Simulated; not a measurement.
# What KCdF3 (Pm-3m) distorts into

Wanted: the energy along a soft mode of KCdF3 (Pm-3m) and the structure at the end.

Program: an electronic-structure code. Level of theory: DFT PBEsol, scalar-relativistic, plane waves, PAW; PAW set soft_1. Results are calculated unless marked as measured.

### Step 1. Starting point

Symmetry: Pm-3m, No. 221, cubic system. Conventional cell: a = 4.385 Å, b = 4.385 Å, c = 4.385 Å, α = 90.00°, β = 90.00°, γ = 90.00°. K has 12 F at 3.10 Å nearest. Nearest to Cd lie 6 F at 2.19 Å. Nearest to F lie 2 Cd at 2.19 Å and 4 K at 3.10 Å. Farther neighbours and most contacts between anions are not listed.

### Step 2. Response at finite wavevector

The cell comes from relaxations at this level that are not shown. Stability and thermal properties need the whole zone. Linear response on a 4×4×4 q mesh gives force constants as far as a supercell of that size would, and the tensors from the zone-centre run are typed in so that the long-range dipole term is interpolated apart.

input.yaml reads:

```yaml
crystal:
  lattice:
    - [4.3853585298, 0.0, 0.0]
    - [0.0, 4.3853585298, 0.0]
    - [0.0, 0.0, 4.3853585298]
  atoms:
    - { symbol: K, position: [0.0, 0.0, 0.0] }
    - { symbol: Cd, position: [0.5, 0.5, 0.5] }
    - { symbol: F, position: [0.0, 0.5, 0.5] }
    - { symbol: F, position: [0.5, 0.0, 0.5] }
    - { symbol: F, position: [0.5, 0.5, 0.0] }
kpoints:
  mp_grid: { grid: [8, 8, 8] }
hamiltonian:
  xc: pbesol
  pseudopotentials: { kind: paw, paw: { folder: soft_1 }, xc_functional: pbe }
scf:
  occupations: { method: fixed }
output:
  eigenvalues: true
phonons:
  method: dfpt
  qmesh: [4, 4, 4]
  temperatures: { t_max: 1000, t_step: 50 }
  qpath:
    path:
      - [[0.0, 0.0, 0.0], [0.0, 0.5, 0.0], [0.5, 0.5, 0.0], [0.0, 0.0, 0.0], [0.5, 0.5, 0.5], [0.0, 0.5, 0.0]]
      - [[0.5, 0.5, 0.5], [0.5, 0.5, 0.0]]
    npoints: 10
  non_analytic_term:
    high_frequency_dielectric_tensor: [[2.3682, 0.0, 0.0], [0.0, 2.3682, 0.0], [0.0, 0.0, 2.3682]]
    born_effective_charges:
      - { species: K, tensor: [[1.1973, 0.0, 0.0], [0.0, 1.1973, 0.0], [0.0, 0.0, 1.1973]] }
      - { species: Cd, tensor: [[2.324, 0.0, 0.0], [0.0, 2.324, 0.0], [0.0, 0.0, 2.324]] }
      - { species: F, tensor: [[-1.7887, 0.0, 0.0], [0.0, -0.8663, 0.0], [0.0, 0.0, -0.8663]] }
      - { species: F, tensor: [[-0.8663, 0.0, 0.0], [0.0, -1.7887, 0.0], [0.0, 0.0, -0.8663]] }
      - { species: F, tensor: [[-0.8663, 0.0, 0.0], [0.0, -0.8663, 0.0], [0.0, 0.0, -1.7887]] }
    source: "zone-centre run at this cell"
```

Run with:

```
$ dft run input.yaml --threads 4 --pin off --max-ram 10240MiB --backend cpu --events-out ev --progress --plain --runs-dir out
```

Numbers of over 12 decimals in the logs are rounded to 6 here.

Log:

```text
Engine: dft, aarch64-unknown-linux-gnu
Pseudopotentials: kind: paw
Pseudopotential: K, paw, valence charge 9, recommended cutoff 420 eV (normal), soft_1/K.paw
Pseudopotential: Cd, paw, valence charge 20, recommended cutoff 420 eV (normal), soft_1/Cd.paw
Pseudopotential: F, paw, valence charge 7, recommended cutoff 420 eV (normal), soft_1/F.paw
Functional definition: PBEsol
  exchange = pbesol_x
  correlation = pbesol_c
Crystal: 5 atoms, lattice volume = 84.336 Å³
Basis set: ecut = 420 eV, 1647 PW (Γ), exchange–correlation on 60×60×60 points (8 copies of the dense FFT grid, shifted against one another)
Bands: 30, of which v1, the nominal top of the filled ones, is band 25 counted from 1 (24 counted from 0)
Symmetry: 48 space group operations
k-points: 35 of 512
Non-local potential: K, projectors of the file, l = 0: 3, l = 1: 2, l = 2: 2
Non-local potential: Cd, projectors of the file, l = 0: 3, l = 1: 2, l = 2: 2, l = 3: 1
Non-local potential: F, projectors of the file, l = 0: 2, l = 1: 2, l = 2: 1
PAW form: soft (Blöchl's): semilocal exchange-correlation on the pseudo side does not see the compensation charge
PAW frozen core: K, regenerated for the run's functional, and the local potential with it (the file was generated under x = pbe(κ = 0.804, μ = 0.219515), c = pbe(β = 0.066725))
PAW frozen core: Cd, regenerated for the run's functional, and the local potential with it (the file was generated under x = pbe(κ = 0.804, μ = 0.219515), c = pbe(β = 0.066725))
PAW frozen core: F, regenerated for the run's functional, and the local potential with it (the file was generated under x = pbe(κ = 0.804, μ = 0.219515), c = pbe(β = 0.066725))
PAW one-centre angular grid: K, 110 points (default); XC on 64 Gauss nodes
PAW one-centre angular grid: Cd, 590 points (default); XC on 64 Gauss nodes
PAW one-centre angular grid: F, 110 points (default); XC on 64 Gauss nodes
Initial density: superposition of atomic densities (chi_scale 0.1, normalization cell, long waves kept (reshape's long-wave potential 0.00 eV rms))
Initial wavefunctions: pseudopotential atomic-orbital guess
Functional: x = pbesol(κ = 0.804, μ = 0.123457), c = pbesol(β = 0.046)
SCF iter   1: F=—  HF=-12114.354701 eV  |F-HF|=—  |Δ(HF+E_count)|=         —  Δρ=2.08e-1  dr2=3.07e1  ethr=3.10e-3  ⟨swp⟩=4.4  Hψ=3814  notcnv=0  defer=66
preconditioner: auto → Resta (q_TF=auto, 2.501 Å⁻¹)  ε∞=3.9  [insulator: Δε(μ)=0.662 eV  Ē_g=14.906 eV  n_scr=26 (ndim 8)  ℏωp=25.6 eV  f_vac=0.069  ε∞_Penn≈3.9]
SCF iter   2: F=—  HF=-12105.863084 eV  |F-HF|=—  |Δ(HF+E_count)|=    8.49e0  Δρ=7.21e-2  dr2=2.54e0  ethr=3.10e-3  ⟨swp⟩=3.9  Hψ=2828  notcnv=0  defer=92
SCF iter   3: F=—  HF=-12105.263606 eV  |F-HF|=—  |Δ(HF+E_count)|=   5.99e-1  Δρ=2.21e-2  dr2=4.88e-1  ethr=3.10e-3  ⟨swp⟩=2.0  Hψ=2146  notcnv=0  defer=59
SCF iter   4: F=—  HF=-12105.118534 eV  |F-HF|=—  |Δ(HF+E_count)|=   1.45e-1  Δρ=5.98e-3  dr2=4.24e-2  ethr=9.76e-4  ⟨swp⟩=2.7  Hψ=1912  notcnv=0  defer=92
SCF iter   5: F=—  HF=-12105.114991 eV  |F-HF|=—  |Δ(HF+E_count)|=   3.54e-3  Δρ=2.08e-3  dr2=3.58e-3  ethr=8.47e-5  ⟨swp⟩=2.3  Hψ=1926  notcnv=0  defer=97
SCF iter   6: F=—  HF=-12105.116637 eV  |F-HF|=—  |Δ(HF+E_count)|=   1.65e-3  Δρ=5.35e-4  dr2=1.77e-4  ethr=7.16e-6  ⟨swp⟩=2.9  Hψ=1862  notcnv=0  defer=99
SCF iter   7: F=—  HF=-12105.116761 eV  |F-HF|=—  |Δ(HF+E_count)|=   1.24e-4  Δρ=6.42e-5  dr2=2.67e-6  ethr=3.53e-7  ⟨swp⟩=2.0  Hψ=1916  notcnv=0  defer=97
SCF iter   8: F=—  HF=-12105.116769 eV  |F-HF|=—  |Δ(HF+E_count)|=   8.22e-6  Δρ=1.22e-5  dr2=1.14e-7  ethr=5.35e-9  ⟨swp⟩=2.0  Hψ=1698  notcnv=0  defer=55
SCF iter   9: F=—  HF=-12105.116770 eV  |F-HF|=—  |Δ(HF+E_count)|=   5.94e-7  Δρ=2.20e-6  dr2=4.76e-9  ethr=2.29e-10  ⟨swp⟩=2.0  Hψ=1733  notcnv=0  defer=66
SCF iter  10: F=—  HF=-12105.116770 eV  |F-HF|=—  |Δ(HF+E_count)|=   2.54e-8  Δρ=5.39e-7  dr2=3.54e-10  ethr=9.53e-12  ⟨swp⟩=2.0  Hψ=1695  notcnv=0  defer=71
SCF iter  11: F=—  HF=-12105.116770 eV  |F-HF|=—  |Δ(HF+E_count)|=  6.44e-10  Δρ=3.55e-7  dr2=7.73e-11  ethr=1.00e-12  ⟨swp⟩=2.0  Hψ=1625  notcnv=0  defer=71
SCF iter  12: F=-12105.116770 eV  HF=-12105.116770 eV  |F-HF|=3.64e-12  |Δ(HF+E_count)|=  1.46e-11  Δρ=8.08e-8  dr2=4.75e-12  ethr=1.00e-12  ⟨swp⟩=10.8  Hψ=5961  notcnv=0
SCF 1 converged in 12 iterations: F = -12105.116770 eV  dr2 = 4.75e-12
  greatest PAW one-centre occupation: 1.000 electrons in one spin orbital (limit 2), on the Cd atom at site 1 (counted from 0), in its partial waves of l = 1
NSCF: frozen V_eff on 35 k-points
NSCF: frozen V_eff on 125 k-points
DFPT response loops at q = (0, 0, 0) (fractional): preconditioner auto → none (the input reference at scf.mixing.eps_inf says where Resta's filter doesn't serve); β = 0.50; Broyden in place of MSR1
NSCF: frozen V_eff on 400 k-points
DFPT response loops at q = (0, 0, 0.25) (fractional): mixed as the last ones told, above
NSCF: frozen V_eff on 250 k-points
DFPT response loops at q = (0, 0, -0.5) (fractional): mixed as the last ones told, above
NSCF: frozen V_eff on 640 k-points
DFPT response loops at q = (0, 0.25, 0.25) (fractional): mixed as the last ones told, above
NSCF: frozen V_eff on 400 k-points
DFPT response loops at q = (0, 0.25, -0.5) (fractional): mixed as the last ones told, above
NSCF: frozen V_eff on 250 k-points
DFPT response loops at q = (0, -0.5, -0.5) (fractional): mixed as the last ones told, above
NSCF: frozen V_eff on 1024 k-points
DFPT response loops at q = (0.25, 0.25, 0.25) (fractional): mixed as the last ones told, above
NSCF: frozen V_eff on 640 k-points
DFPT response loops at q = (0.25, 0.25, -0.5) (fractional): mixed as the last ones told, above
NSCF: frozen V_eff on 400 k-points
DFPT response loops at q = (0.25, -0.5, -0.5) (fractional): mixed as the last ones told, above
NSCF: frozen V_eff on 250 k-points
DFPT response loops at q = (-0.5, -0.5, -0.5) (fractional): mixed as the last ones told, above
SCF converged after 12 iterations
Free energy (F): -12105.116770 eV
Harris-Foulkes:  -12105.116770 eV  (|F-HF|=3.64e-12)
Internal energy: -12105.116770 eV  (E = F + TS)
E sigma→0 (E₀):  -12105.116770 eV
Fermi energy:    3.943391 eV
--- Per-component energies (eV) ---
  E_band       = -697.681806
  E_kinetic    = 1286.147212
  E_local      = -6505.914962  (includes V_loc(G=0)·N_el)
  E_nonlocal   = 402.929763
  E_hartree    = 2789.877393
  E_xc         = -516.046956
  E_vxc        = -652.458316  (∫ρ·V_xc dr)
  E_paw        = -5388.352051  (= ΣΔE_a)
  E_vpaw       = -808.142396  (= ΣTr[D̂ρ^β])
  E_aug_tail   = 0.002202  (compensation charges beyond the density's cutoff)
  E_ewald      = -4174.336546
  E_core_change = 0.577174  (= ΣΔE_core)
  E_smearing   = -0.000000  (= −TS)
  E_closure    = -0.000000  (closes the sum)
  Σ components = -12105.116770   (vs F -12105.116770, Δ=0.00e0)
--- Band table (eV; the first three rows and the last of 35) ---
  k-point 0: bands = [... 21 lower, 2.1032, 2.1631, 2.1631, 2.1631, 6.9032, 12.1362, 12.1362, 12.5074, ... 1 higher]
  k-point 1: bands = [... 21 lower, 2.1114, 2.1256, 2.1738, 2.1738, 7.1701, 12.1583, 12.2339, 12.5995, ... 1 higher]
  k-point 2: bands = [... 21 lower, 2.1096, 2.1096, 2.2236, 2.2236, 7.8869, 11.8975, 12.4788, 13.1197, ... 1 higher]
  k-point 34: bands = [... 21 lower, 2.5232, 2.5232, 3.9434, 3.9434, 11.5804, 11.5804, 11.5804, 12.7265, ... 1 higher]
--- Phonons (Γ-DFPT): 4 representative perturbations + reference (Σ response iterations 13) ---
  ASR residual: 2.261e-4 → 0.000e0 eV/Å²; symmetrization residual: 8.838e-6 eV/Å²
  ASR residual per site (eV/Å²): 3.64e-5 1.31e-5 2.26e-4 2.26e-4 2.26e-4
  Γ frequencies (cm⁻¹): -42.28 -42.28 -42.28 0.00 0.00 0.00 33.47 33.47 33.47 124.46 124.46 124.46 426.91 426.91 426.91
--- Phonons (arbitrary-q DFPT): 10 irreducible q on the 4×4×4 mesh ---
  q = [0.0000, 0.0000, 0.0000] (star 1, of the zone-centre solve; hermiticity 1.56e-6, symmetrization 1.21e-11): -42.28 -42.28 -42.28 -0.00 0.00 0.00 33.47 33.47 33.47 124.46 124.46 124.46 426.91 426.91 426.91
  q = [0.0000, 0.0000, 0.2500] (star 6, 9 solved perturbations in 1560 linear systems a pass and spin channel, the states on 200 of 512 k-point pairs; hermiticity 7.22e-7, symmetrization 1.57e-12): -37.55 -37.55 17.76 17.76 49.64 56.79 56.79 81.76 116.87 116.87 119.38 195.73 426.49 426.49 469.61
  q = [0.0000, 0.0000, -0.5000] (star 3, 9 solved perturbations in 975 linear systems a pass and spin channel, the states on 125 of 512 k-point pairs; hermiticity 1.05e-6, symmetrization 7.88e-12): -30.99 -30.99 14.69 14.69 61.44 88.97 88.97 97.93 97.93 104.79 136.70 220.14 426.08 426.08 451.20
  q = [0.0000, 0.2500, 0.2500] (star 12, 9 solved perturbations in 2460 linear systems a pass and spin channel, the states on 320 of 512 k-point pairs; hermiticity 1.07e-6, symmetrization 1.31e-13): -59.05 -38.51 -28.76 42.40 45.03 58.50 80.86 103.01 109.93 123.14 161.42 195.86 385.31 426.08 484.88
  q = [0.0000, 0.2500, -0.5000] (star 12, 15 solved perturbations on 200 of 512 k-point pairs; hermiticity 8.73e-7, symmetrization 8.70e-13): -72.36 -32.29 -8.08 10.55 45.52 83.50 93.02 93.35 113.36 155.04 163.66 213.23 364.90 425.66 480.86
  q = [0.0000, -0.5000, -0.5000] (star 3, 9 solved perturbations in 975 linear systems a pass and spin channel, the states on 125 of 512 k-point pairs; hermiticity 8.99e-7, symmetrization 7.63e-13): -96.57 -45.85 -45.85 34.26 75.39 75.39 77.22 118.77 118.77 176.73 201.36 201.36 326.59 425.24 485.15
  q = [0.2500, 0.2500, 0.2500] (star 8, 4 solved perturbations in 1376 linear systems a pass and spin channel, the states on 512 of 512 k-point pairs; hermiticity 6.26e-7, symmetrization 2.13e-12): -64.21 -52.37 -52.37 4.14 4.14 57.53 116.72 116.72 124.65 156.93 156.93 194.59 384.78 384.78 498.27
  q = [0.2500, 0.2500, -0.5000] (star 12, 9 solved perturbations in 2460 linear systems a pass and spin channel, the states on 320 of 512 k-point pairs; hermiticity 7.52e-7, symmetrization 2.81e-12): -77.52 -64.05 -51.10 -22.64 20.03 45.08 118.14 138.19 147.65 155.51 169.12 206.74 355.53 384.24 498.75
  q = [0.2500, -0.5000, -0.5000] (star 6, 9 solved perturbations in 1560 linear systems a pass and spin channel, the states on 200 of 512 k-point pairs; hermiticity 6.41e-7, symmetrization 9.06e-13): -97.10 -70.40 -70.40 3.51 3.51 21.78 137.45 150.74 150.74 174.29 195.53 195.53 326.51 372.27 503.16
  q = [-0.5000, -0.5000, -0.5000] (star 1, 4 solved perturbations in 350 linear systems a pass and spin channel, the states on 125 of 512 k-point pairs; hermiticity 8.11e-10, symmetrization 7.77e-12): -97.64 -97.64 -97.64 -20.06 -20.06 -20.06 172.38 172.38 172.38 184.52 184.52 184.52 326.42 326.42 508.67
  sum rule: each row above includes the acoustic sum rule's correction from the zone centre's row sums; it moved no ω² by more than (1.80 cm⁻¹)²
  mesh force constants: q→R imaginary residual 7.19e-19; ASR residual 2.261e-4 → 0.000e0 eV/Å²; symmetrization residual 1.243e-14 eV/Å²
  interpolated dispersion: 63 rows × 15 modes
  density of states and harmonic sums: on the 16×16×16 q-mesh, interpolated from the force constants of a 4×4×4 supercell (with the dipole–dipole term of supplied tensors)
  largest difference from the sums on the solved wave vectors: F 1.30e-1 eV, S 1.47e-4 and C_V 1.79e-5 eV/K
  zero-point energy: 0.137848 eV/cell   skipped modes (ω ≤ 0): 551, of them read as no rigid motion or as one in doubt: 548 (3.341e0 modes/cell left out, lowest -97.64 cm⁻¹)   left out of the sums: 2.23e-1 of the cell's modes: C_V's classical limit lies that fraction below 3 k_B per atom; for a crystal, a wire or a layer, F and S can be off by more, and a phonons.interpolated_qmesh denser along its periods is the remedy for the sampling
```

The job ended after 14 min (4 threads of Arm Neoverse V1, shared host; peak memory 2.9 GiB).

Reading the cycles: dr2 is the Hartree energy of the density residual (eV), the measure of convergence; HF is the Harris–Foulkes estimate of the energy, which meets the free energy F at convergence.

Numbers from this step:

```
gap on the k-mesh                                       : 2.960 eV
volume per atom                                         : 16.87 Å³
sum-rule residual before enforcement                    : 2.26e-4 eV/Å²
lowest frequency on the path                            : -97.64 cm⁻¹
point group                                             : m-3m
highest frequency on the path or at a solved wavevector : 508.7 cm⁻¹
highest optical mode at the zone centre (no LO-TO term) : 426.9 cm⁻¹
lowest optical zone-centre mode                         : -42.28 cm⁻¹
lowest mode on the q mesh (acoustic modes at Γ apart)   : -97.64 cm⁻¹
```

Frequencies (cm⁻¹) solved at each irreducible wavevector; negative means imaginary. Frequencies by wavevector, by row:

```tsv
q in reciprocal lattice units	star	mode 1	mode 2	mode 3	mode 4	mode 13	mode 14	mode 15
0 0 0	1	-42.3	-42.3	-42.3	0	426.9	426.9	426.9
0 0 0.25	6	-37.5	-37.5	17.8	17.8	426.5	426.5	469.6
0 0 -0.5	3	-31	-31	14.7	14.7	426.1	426.1	451.2
0 0.25 0.25	12	-59	-38.5	-28.8	42.4	385.3	426.1	484.9
0 0.25 -0.5	12	-72.4	-32.3	-8.1	10.6	364.9	425.7	480.9
0 -0.5 -0.5	3	-96.6	-45.9	-45.9	34.3	326.6	425.2	485.1
0.25 0.25 0.25	8	-64.2	-52.4	-52.4	4.1	384.8	384.8	498.3
0.25 0.25 -0.5	12	-77.5	-64	-51.1	-22.6	355.5	384.2	498.8
0.25 -0.5 -0.5	6	-97.1	-70.4	-70.4	3.5	326.5	372.3	503.2
-0.5 -0.5 -0.5	1	-97.6	-97.6	-97.6	-20.1	326.4	326.4	508.7
```

Interpolated from a 4×4×4 q mesh, with the LO-TO term (at Γ the limit along the path; where Γ stands inside the path, tables give the limit on arrival). Phonon branches along the path, in cm⁻¹:

```tsv
point	branch 1	branch 2	branch 3	branch 4	branch 12	branch 13	branch 14	branch 15
Γ	-42	-42	0	0	185	427	427	485
halfway	-38	-38	18	18	196	426	426	470
X	-31	-31	15	15	220	426	426	451
halfway	-72	-32	-8	11	213	365	426	481
M	-97	-46	-46	34	201	327	425	485
halfway	-59	-38	-29	42	196	385	426	485
Γ	-42	-42	0	0	185	427	427	485
halfway	-64	-52	-52	4	195	385	385	498
R	-98	-98	-98	-20	184	326	326	509
halfway	-78	-64	-51	-23	207	356	384	499
X	-31	-31	15	15	220	426	426	451
jump to R	-98	-98	-98	-20	184	326	326	509
halfway	-97	-70	-70	4	196	326	372	503
M	-97	-46	-46	34	201	327	425	485
```

Symmetry leaves 10 wavevectors to solve. The lowest mode among them, the acoustic zeros apart, lies at q = (-0.5, -0.5, -0.5) and is imaginary, 97.6i cm⁻¹, so the energy falls along it.

### Step 3. The mode frozen in, largest atomic shift 0 Å

The mode followed lies at q = (0, -0.5, -0.5) with frequency 96.6i cm⁻¹, one of the unstable modes though not the softest. At small amplitude the distorted cell has space group no. 127 by a symmetry search on the positions. The undistorted cell that holds it gives the zero of energy on the same k mesh.

System of this step: KCdF3. Symmetry: Pm-3m, No. 221, cubic system. Conventional cell: a = 4.385 Å, b = 4.385 Å, c = 4.385 Å, α = 90.00°, β = 90.00°, γ = 90.00°. Nearest to K lie 12 F at 3.10 Å. Cd has 6 F at 2.19 Å nearest. Nearest to F lie 2 Cd at 2.19 Å and 4 K at 3.10 Å. Nearest to F lie 2 Cd at 2.19 Å and 4 K at 3.10 Å. Farther neighbours and most contacts between anions are not listed.

input.yaml reads:

```yaml
crystal:
  lattice:
    - [-4.3853585298, 0.0, 0.0]
    - [0.0, -4.3853585298, -4.3853585298]
    - [0.0, -4.3853585298, 4.3853585298]
  atoms:
    - { symbol: K, position: [1.0, 0.5, 0.5] }
    - { symbol: K, position: [1.0, 0.0, 0.0] }
    - { symbol: Cd, position: [0.5, 0.0, 0.5] }
    - { symbol: Cd, position: [0.5, 0.5, 0.0] }
    - { symbol: F, position: [0.0, 0.0, 0.5] }
    - { symbol: F, position: [0.0, 0.5, 0.0] }
    - { symbol: F, position: [0.5, 0.25, 0.75] }
    - { symbol: F, position: [0.5, 0.75, 0.25] }
    - { symbol: F, position: [0.5, 0.25, 0.25] }
    - { symbol: F, position: [0.5, 0.75, 0.75] }
kpoints:
  mp_grid: { grid: [6, 4, 4] }
hamiltonian:
  xc: pbesol
  pseudopotentials: { kind: paw, paw: { folder: soft_1 }, xc_functional: pbe }
scf:
  occupations: { method: gaussian, width: 0.02 }
output:
  forces: true
  stress: true
  eigenvalues: true
```

Log:

```text
[...]
Crystal: 10 atoms, lattice volume = 168.673 Å³
Basis set: ecut = 420 eV, 3299 PW (Γ), exchange–correlation on 60×90×90 points (8 copies of the dense FFT grid, shifted against one another)
Bands: 60, of which v1, the nominal top of the filled ones, is band 50 counted from 1 (49 counted from 0)
Symmetry: 32 space group operations
[...]
k-points: 24 of 96
[...]
k-point 0: bands = [... 46 lower, 2.2591, 2.2591, 2.5126, 3.9420, 6.9032, 10.8304, 12.1361, 12.1361, ... 4 higher]
  k-point 1: bands = [... 46 lower, 2.2440, 2.2975, 2.4266, 3.5958, 7.4128, 10.0604, 12.1324, 12.2581, ... 4 higher]
  k-point 2: bands = [... 46 lower, 2.2329, 2.2329, 2.8326, 2.8326, 8.6319, 8.6319, 12.2331, 12.2331, ... 4 higher]
  k-point 23: bands = [... 46 lower, 2.5126, 2.5126, 3.9420, 3.9420, 10.8304, 10.8304, 12.4954, 12.4954, ... 4 higher]
[key lines of the parts left out:]
SCF converged after 10 iterations
Free energy (F): -24210.233721 eV
Fermi energy:    5.423307 eV
P = ⅓ Tr σ = 0.0043 GPa (0.043 kbar)
```

It took 5 s on 4 threads; peak memory 0.6 GiB.

This step gave:

* pressure: 0.004294 GPa
* energy from the undistorted cell: 0 meV/atom

At this level the gap is 2.96 eV on the k-mesh of the self-consistent run, which can miss the band edges.

(Part 1 of 2 ends here.)

[Logs are printed without paths, hosts, clocks, repeated set-up lines and the standing remarks that a program may print on its own settings, such as how far it seeks lower states.]

[Hosts, paths, dates, database ids (printed as entryN), source tags and the programs' standing remarks are cut or masked in the printed files.]
